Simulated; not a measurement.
# Calculated records

## Anharmonic phonons and stability of AlP (F-43m)

It takes space group F-43m (No. 216, cubic). The conventional cell has a = 5.434 Å, b = 5.434 Å, c = 5.434 Å, α = 90.00°, β = 90.00°, γ = 90.00°. Nearest to Al lie 4 P at 2.35 Å. Nearest to P lie 4 Al at 2.35 Å. Farther neighbours are not listed.

```yaml
method: DFT LDA, scalar-relativistic, plane waves, PAW; PAW set soft_1
program: unnamed code
settings_of_one_run: cutoff 420 eV, 6×6×6 k-mesh, fixed occupations, search for lower states off, temperatures (100, 300, 600) K, max frames 96, frequency error target 3 cm⁻¹ or %, atoms in the supercell 16, 2×2×2 supercell, PAW set soft 1
cost: 4 runs, 2.3 min in all on 8 threads of Arm Neoverse V1, shared host (the runs of this entry)
notes: The database entry behind the starting cell differs from later determinations by our own check (0.1 to 0.3 % short, probably kX units). The program’s warnings: phonon interpolation lacks dipole term. The pressure column includes 0.040 GPa of the lattice at rest on the supercell’s coarser k-mesh; in the Gaussian the ions’ motion adds +0.43 GPa at 600 K, from the supercell’s own modes alone. The cell is held fixed, the 16-atom supercell samples only its own wavevectors, and LO–TO splitting and linewidths are not included; the verdicts are statistical.
100_k: stable; softest mode 100 cm⁻¹ (harmonic 102); pressure 0.400 GPa
300_k: stable; softest mode 99.7 cm⁻¹ (harmonic 102); pressure 0.358 GPa
600_k: stable; softest mode 98.4 cm⁻¹ (harmonic 102); pressure 0.472 GPa
```

At fixed cell AlP is judged stable at 100 K, stable at 300 K and stable at 600 K. The crystal is harmonically stable on these wavevectors; at fixed cell its lowest frequency is 102 cm⁻¹ in the harmonic picture and 98.4 cm⁻¹ from the free energy at 600 K.

[Logs are printed without paths, hosts, clocks, repeated set-up lines and the standing remarks that a program may print on its own settings, such as how far it seeks lower states.]

[Hosts, paths, dates, database ids (printed as entryN), source tags and the programs' standing remarks are cut or masked in the printed files.]

[A step with changed settings may run another functional than the one named; its input shows which.]
